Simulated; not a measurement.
# Bilayer H-MoWSe4: surface electronic structure, part 2 of 3

How far below the vacuum do the levels of bilayer H-MoWSe4 lie, and where along the normal do they sit?

DFT, r2SCAN, plane-wave PAW, default files, scalar-relativistic (the session's first sound run).

So far, ionisation potential, upper face (eV): step 3 (relaxing the atoms) 5.26.

**4. Layer-resolved bands, DOS and potential (continued)**

Maxima picked by a test of local sharpness, so broad peaks and shoulders can be missing; peaks within 0.45 eV of a curve's cut are left out. Valence peaks, by row:

```csv
photon energy (eV),binding energy (eV),height (% of the maximum within 13 eV),main shell,its share (%)
21.2,5.362,66.99,Se 4p,62.27
21.2,4.162,71.65,Se 4p,62.61
21.2,3.362,85.57,Se 4p,55.65
21.2,2.112,100,Se 4p,59.24
21.2,0.9615,88.64,Mo 4d,46.82
60,13.31,49.12,Se 4s,75.39
60,5.362,48.06,Mo 4d,60.83
60,4.162,53.43,Mo 4d,57.1
60,3.312,67.77,Mo 4d,61.99
60,2.112,73.41,Mo 4d,57.71
60,0.9115,100,Mo 4d,66.66
150,13.31,127,Se 4s,92.92
150,5.362,71.5,Se 4p,58.48
150,4.162,83.43,Se 4p,54.46
150,3.362,86.88,Se 4p,54.47
150,2.112,100,Se 4p,57.74
150,1.012,88.21,Mo 4d,57.41
1487,13.36,85.78,Se 4s,89.08
1487,5.412,65.4,Se 4p,59.45
1487,4.212,73.79,Se 4p,56.3
1487,3.362,83.39,Se 4p,53.96
1487,2.112,100,Se 4p,57.09
1487,0.9615,85.4,W 5d,36.31
5950,13.36,143.4,Se 4s,94.86
5950,5.412,47.36,Se 4p,55.8
5950,4.212,57.4,Se 4p,48.98
5950,3.412,58.87,Se 4p,52.52
5950,2.112,72.49,Se 4p,54.27
5950,0.9115,59.47,W 5d,57.12
```

From the valence-band maximum. Planar mean, electrostatic potential against z:

z (Å), planar mean, electrostatic potential (eV) and a bar from the least value:
```
        0        5.2 ##############################
        1        5.2 ##############################
        2        5.2 ##############################
        3        5.2 ##############################
        4        5.2 ##############################
        5        5.2 ##############################
        6        5.0 ##############################
        7        0.1 #######################
        8       -5.0 ################
        9      -11.3 ########
       10      -10.3 #########
       11       -4.9 ################
       12        0.9 ########################
       13        4.2 #############################
       14       -3.9 ##################
       15       -5.5 ################
       16      -17.0 
       17       -5.5 ################
       18       -4.0 ##################
       19        4.3 #############################
       20        5.2 ##############################
       21        5.3 ##############################
       22        5.3 ##############################
       23        5.3 ##############################
       24        5.3 ##############################
       25        5.2 ##############################
```

Shapes are the site's partial DOS without matrix elements, which overweights lines from ligand s bands. Table of intensity by emission energy less the core level's binding energy, zero at the valence-band maximum; read off at these points; values in % of the unpolarised maximum:

```csv
emission energy less the core level's binding energy (eV),Se K-beta valence,"Se K-beta valence, E along x","Se K-beta valence, E along y","Se K-beta valence, E along z",Se L3-N1,Mo L-beta2,W L-beta5
-17.00,2.11,2.07,2.07,2.18,8.21,2.25,7.83
-16.50,2.38,2.34,2.34,2.46,11.5,2.68,8.80
-16.00,2.73,2.69,2.69,2.81,17.1,3.31,9.94
-15.50,3.16,3.12,3.12,3.24,26.4,4.23,11.2
-15.00,3.68,3.65,3.65,3.74,40.5,5.61,12.7
-14.50,4.23,4.21,4.21,4.26,60.3,7.64,14.1
-14.00,4.71,4.70,4.70,4.73,84.7,10.2,15.4
-13.50,5.02,5.00,5.00,5.06,99.7,12.4,16.4
-13.00,5.13,5.10,5.10,5.20,85.0,12.6,17.1
-12.50,5.20,5.16,5.16,5.27,53.2,10.6,17.4
-12.00,5.39,5.35,5.35,5.46,30.8,8.31,17.7
-11.50,5.77,5.75,5.75,5.83,19.0,6.85,18.1
-11.00,6.39,6.37,6.37,6.42,12.7,6.14,18.7
-10.50,7.25,7.25,7.25,7.25,9.12,5.96,19.8
-10.00,8.43,8.45,8.45,8.38,6.88,6.18,21.4
-9.50,10.0,10.1,10.1,9.89,5.42,6.75,23.6
-9.00,12.2,12.3,12.3,11.9,4.44,7.72,26.5
-8.50,15.3,15.5,15.5,14.8,3.79,9.21,30.3
-8.00,19.7,20.1,20.1,18.8,3.40,11.5,35.0
-7.50,26.2,26.9,26.9,24.7,3.27,15.0,40.7
-7.00,35.5,36.7,36.7,33.2,3.55,20.6,47.5
-6.50,48.0,49.6,49.6,44.6,4.32,29.6,55.0
-6.00,62.0,63.8,63.8,58.4,5.33,42.4,62.9
-5.50,74.8,75.7,75.7,73.0,6.32,55.5,70.8
-5.00,84.3,82.9,82.9,87.0,7.49,64.6,78.2
-4.50,91.1,87.4,87.4,98.4,8.76,72.2,85.0
-4.00,95.9,91.9,91.9,104,8.25,81.1,90.8
-3.50,98.7,95.6,95.6,105,6.40,89.4,95.4
-3.14,99.6,96.4,96.4,106,5.47,93.8,97.9
-3.00,99.8,96.2,96.2,107,5.29,95.1,98.6
-2.74,100.0,95.5,95.5,109,5.23,97.1,99.5
-2.50,99.7,94.1,94.1,111,5.38,98.6,100.0
-2.34,99.1,92.9,92.9,111,5.41,99.3,100.0
-2.00,95.6,88.6,88.6,110,4.98,99.9,99.3
-1.50,84.8,77.9,77.9,98.5,3.79,100.0,96.2
-1.00,69.2,63.4,63.4,80.6,3.05,97.2,90.6
-0.50,52.4,48.2,48.2,61.0,2.28,79.9,82.4
0.00,38.0,34.9,34.9,44.1,1.55,54.1,72.6
0.50,27.4,25.2,25.2,31.6,1.08,34.4,62.1
1.00,20.3,18.8,18.8,23.3,0.835,22.9,52.3
```

Window up to 2.9 eV. Shell moments, by row:

```csv
element,shell,occupied states an atom,centre of occupied part (eV),rms width of occupied part (eV),centre up to the window's top (eV),rms width up to the window's top (eV)
Se,4s,1.808,-12.69,2.977,-12.38,3.626
Se,4p,4.22,-3.564,1.988,-2.704,2.772
Mo,5s,0.5097,-9.67,5.062,-8.522,5.933
Mo,5p*,0.2702,-4.077,3.554,-1.919,4.185
Mo,4d,5.234,-3.405,2.985,-1.314,3.559
W,6s,0.602,-9.197,4.93,-7.937,5.889
W,6p*,0.2616,-4.011,3.467,-1.837,4.116
W,5d,4.998,-3.53,3.147,-1.509,3.804
```

Shapes are the site's partial DOS without matrix elements, which overweights lines from ligand s bands. Emission peaks, by row:

```csv
line,energy (eV),height (%)
Se K-beta valence,-2.762,100
"Se K-beta valence, E along x",-3.162,96.38
"Se K-beta valence, E along y",-3.162,96.38
"Se K-beta valence, E along z",-2.312,111.5
Se L3-N1,-13.46,100
Se L3-N1,-4.362,8.894
Mo L-beta2,-13.21,12.86
Mo L-beta2,-1.412,100
W L-beta5,-2.412,100
```

The spectra weight each projected shell by its atomic cross section (Dirac–Hartree–Slater) and angular factor, for linear light with the analyser at 30° from the polarisation. Broadening, on top of any smearing of the DOS itself: a Gaussian of 0.2 eV and a Lorentzian of 0.05 eV plus 0.05 times the binding energy (full widths), Fermi edge at 300 K. Each atom is damped by exp[−depth/(λ cos θ)], θ = 0° from the normal, λ from the universal curve. Curves are cut 10 eV under the photon energy, above any shell that the free atom's threshold puts out of reach, or at the lower edge of the window: 11.2 eV at 21.2 eV, 17.4 eV at 60 eV, 17.4 eV at 150 eV, 17.4 eV at 1486.7 eV and 17.4 eV at 5950 eV. A star in tables and legends marks shells that hold the states left over by the projection (1.0 % of the filled ones), a stand-in for orbitals that the files don't project on. Dipole terms alone, which is rough above 3 keV; no background, satellites or final-state effects.

Share of each shell in the spectrum's area (%), by photon energy:

```csv
shell,21.2 eV,60 eV,150 eV,1486.7 eV,5950 eV
Se 4s,0.0,18.7,37.8,28.3,50.0
Se 4p,55.0,9.9,34.0,37.9,25.7
Mo 4d,29.0,49.3,23.7,14.5,3.1
W 5d,15.8,21.5,3.4,18.3,18.8
```

Regions along c: top from 15.2 to 21.7 Å, middle from 10.3 to 15.2 Å, bottom from 3.8 to 10.3 Å.

States with weight above 0.08 nearest the zero at K of the zone, within the window kept, -6.7 to 3.2 eV (levels that the program groups as degenerate share a row):

```csv
E (eV),"weight, total","weight, top","weight, middle","weight, bottom"
-3.39,1.00,0.47,0.41,0.12
-2.55,1.00,0.03,0.37,0.60
-2.54,1.00,0.64,0.34,0.02
-0.31,1.00,0.84,0.11,0.04
-0.09,1.00,0.05,0.12,0.82
1.29,1.00,0.89,0.11,0.00
1.60,1.00,0.00,0.10,0.90
2.38,1.00,0.60,0.28,0.12
2.98,1.00,0.84,0.15,0.00
3.08,1.00,0.15,0.25,0.61
```

States with weight above 0.08 nearest the zero at Γ of the zone, within the window kept, -6.7 to 3.2 eV (levels that the program groups as degenerate share a row):

```csv
E (eV),"weight, total","weight, top","weight, middle","weight, bottom"
-2.84,1.00,0.26,0.43,0.31
-2.62,2.00,0.02,0.36,1.62
-2.59,2.00,1.65,0.32,0.02
-1.74,1.00,0.39,0.28,0.33
-1.55,2.00,1.48,0.50,0.01
-1.44,2.00,0.02,0.56,1.42
-0.63,1.00,0.47,0.20,0.33
0.00,1.00,0.23,0.42,0.36
2.74,2.00,1.26,0.73,0.01
2.96,2.00,1.16,0.66,0.18
```

States with weight above 0.08 nearest the zero at M of the zone, within the window kept, -6.7 to 3.2 eV (levels that the program groups as degenerate share a row):

```csv
E (eV),"weight, total","weight, top","weight, middle","weight, bottom"
-2.41,1.00,0.18,0.39,0.43
-2.30,1.00,0.45,0.36,0.19
-1.19,1.00,0.10,0.41,0.48
-1.15,1.00,0.04,0.21,0.75
-1.05,1.00,0.49,0.41,0.10
-1.02,1.00,0.75,0.21,0.04
1.75,1.00,0.94,0.06,0.00
2.18,1.00,0.87,0.12,0.01
2.46,1.00,0.00,0.05,0.95
2.85,1.00,0.01,0.14,0.85
```

The largest force component on a free atom is 0.036 eV/Å, a little over the usual target of 0.03 eV/Å.

**5. With spin–orbit coupling**

This step: DFT, r2SCAN, plane-wave PAW, default files, with spin-orbit coupling.

Spin–orbit coupling splits and shifts levels of heavy atoms, so the bands are solved again with spinors.

Input file input.yaml:

```yaml
crystal:
  lattice:
    - [3.3002842317, 0.0, 0.0]
    - [-1.6501421159, 2.8581299844, 0.0]
    - [0.0, 0.0, 25.4700692292]
  atoms:
    - { symbol: Se, position: [0.3333333333, 0.6666666667, 0.6936654919] }
    - { symbol: Mo, position: [0.0, 0.0, 0.6285718029] }
    - { symbol: Se, position: [0.3333333333, 0.6666666667, 0.5634660142] }
    - { symbol: Se, position: [0.0, 0.0, 0.4371312478] }
    - { symbol: W, position: [0.3333333333, 0.6666666667, 0.3717742088] }
    - { symbol: Se, position: [0.0, 0.0, 0.3064328604] }
kpoints:
  mp_grid: { grid: [12, 12, 1] }
  band_path:
    path:
      - [0.3333333333333, 0.3333333333333, 0.0]
      - [0.0, 0.0, 0.0]
      - [0.5, 0.0, 0.0]
      - [0.3333333333333, 0.3333333333333, 0.0]
    npoints: 20
scf:
  occupations: { method: fermi_dirac, width: 0.02 }
  n_extra_bands: 16
hamiltonian:
  xc: r2scan
  pseudopotentials: { kind: paw_fr }
output:
  forces: true
  write_potential: true
  volumetric_format: []
  fatbands: true
efield:
  axis: 3
  dipole_correction: true
magnetization:
  noncollinear: true
  spin_orbit: true
```

On the command line:

```console
> dft run input.yaml --threads 4 --pin off --max-ram 12288MiB --backend cpu --events-out ev --progress --plain --runs-dir out
```

The job ended after 4.7 min (4 threads of Arm Neoverse V2, shared host; peak memory 3.5 GiB).

Numbers from this step:

| Quantity | Value |
| --- | --- |
| free energy | -37238.2981 eV |
| Fermi energy | 4.359 eV |
| gap on the k-mesh | 1.129 eV |
| gap on the path | 1.129 eV |
| least direct gap on the path | 1.129 eV |
| valence top on path | 0 eV |
| ionisation potential, upper face | 5.104 eV |
| upper vacuum level less the lowest empty level (Kohn–Sham affinity) | 3.975 eV |
| ionisation potential, lower face | 5.065 eV |

The electronic bands at the labelled points (eV, zero at the valence-band maximum; v1 is the highest filled band, c1 the lowest empty one):

```csv
point,v4,v3,v2,v1,c1,c2,c3,c4
K,-0.54,-0.49,-0.34,0.00,1.13,1.15,1.41,1.45
halfway,-1.24,-1.19,-1.15,-0.93,1.23,1.27,1.63,1.77
Γ,-0.74,-0.74,-0.11,-0.11,2.46,2.46,2.69,2.69
halfway,-1.24,-1.24,-1.14,-1.14,1.52,1.55,1.93,1.94
M,-1.14,-1.14,-1.13,-1.13,1.59,1.59,2.04,2.04
halfway,-0.85,-0.80,-0.63,-0.46,1.50,1.53,1.94,2.13
K,-0.54,-0.49,-0.34,0.00,1.13,1.15,1.41,1.45
```

Of the projections kept (layer 1, layer 2, layer 3, remaining atoms, not projected), the largest for each band there; the rest of the weight can lie on other orbitals:

```csv
point,v4,v3,v2,v1,c1,c2,c3,c4
K,layer 2 0.82,remaining atoms 0.89,layer 2 0.74,remaining atoms 0.96,layer 2 0.86,layer 2 0.86,remaining atoms 0.98,remaining atoms 0.98
Γ,layer 2 0.43,layer 2 0.43,remaining atoms 0.63,remaining atoms 0.63,layer 2 0.37,layer 2 0.37,remaining atoms 0.70,remaining atoms 0.70
M,layer 2 0.36,layer 2 0.36,remaining atoms 0.59,remaining atoms 0.59,layer 2 0.91,layer 2 0.91,layer 2 0.76,layer 2 0.76
K,layer 2 0.82,remaining atoms 0.89,layer 2 0.74,remaining atoms 0.96,layer 2 0.86,layer 2 0.86,remaining atoms 0.98,remaining atoms 0.98
```

The two runs compared:

```csv
quantity,this run,base run,difference
"ionisation potential, upper face (eV)",5.1036,5.2557,-0.152
upper vacuum level less the lowest empty level (Kohn–Sham affinity) (eV),3.9749,3.9654,0.00950
gap on the k-mesh (eV),1.1287,1.2902,-0.162
```

One result that differs is the gap on the k-mesh, 1.13 eV against 1.29 eV.

**6. Maps in the surface zone**

This step: DFT, r2SCAN, plane-wave PAW, default files, scalar-relativistic.

Analysers record intensity over the zone at fixed energy, so the same weights are taken on a square grid of wave vectors.

input.yaml, the sections that differ from step 5:

```yaml
kpoints:
  mp_grid: { grid: [12, 12, 1] }
scf:
  occupations: { method: fermi_dirac, width: 0.02 }
  n_extra_bands: 8
hamiltonian:
  xc: r2scan
  pseudopotentials: { kind: paw }
output:
  forces: true
  write_potential: true
  volumetric_format: []
  eigenstates:
    kpoints:
      - [0.2888026, -0.2603163, 0.0]
      - [0.3480691, -0.2899495, 0.0]
      - [0.4073355, -0.3195828, 0.0]
      - [0.466602, -0.349216, 0.0]
      - [-0.4741316, -0.3788492, 0.0]
      - [-0.4148651, -0.4084824, 0.0]
      # [... 164 more points ...]
      - [-0.0592664, 0.0296332, 0.0]
      - [0.0, 0.0, 0.0]
    e_range: [-3.0, 1.5]
    unfold:
      supercell_matrix: [[1, 0, 0], [0, 1, 0], [0, 0, 1]]
      layers:
        axis: 3
        edges: [0.149386, 0.403937, 0.404037, 0.595919, 0.596019, 0.850712]
# crystal, efield: as in step 5
# magnetization: removed
```

Wall time 86 s (4 threads); peak memory 2 GiB.

This step gave:

```yaml
free_energy: -37281.4251 eV
fermi_energy: 4.283 eV
gap_on_the_k_mesh: 1.290 eV
ionisation_potential_upper_face: 5.256 eV
upper_vacuum_level_less_the_lowest_empty_level_kohn_sham_affinity: 3.965 eV
ionisation_potential_lower_face: 5.220 eV
```

A(k, E = -0.30 eV), top over kx and ky. Zero: valence-band maximum; centre [0, 0, 0]; axes [1, 0, 0], [0, 1, 0].

Ten even steps from '0' (0.12 eV⁻¹) to '9' (1.40 eV⁻¹):
```
0000133210000000123310000
0000157631100011367510000
0000269963100013699620000
0000269852100012589620000
0000145321000001235410000
0000122100000000012210000
0000111000000000001110000
0000000000000000000000000
0010000000000000000000100
1121000000122210000001211
2442000001232321000002442
7862000002322232000002687
9972000002222222000002799
7862000002322232000002687
2442000001232321000002442
1121000000122210000001211
0010000000000000000000100
0000000000000000000000000
0000111000000000001110000
0000122100000000012210000
0000145321000001235410000
0000269852100012589620000
0000269963100013699620000
0000157631100011367510000
0000133210000000123310000
```
Columns: kx (Å⁻¹) from -1.35 to 1.35; rows upwards: ky (Å⁻¹) from -1.35 to 1.35.

(Continued in part 3 of 3.)

[Logs are printed without paths, hosts, clocks, repeated set-up lines and the standing remarks that a program may print on its own settings, such as how far it seeks lower states.]

[Hosts, paths, dates, database ids (printed as entryN), source tags and the programs' standing remarks are cut or masked in the printed files.]

[Maps of the electrostatic potential energy from the program leave out the sawtooth potential of an applied field or a dipole correction, so their vacuum need not be flat; work functions include it.]
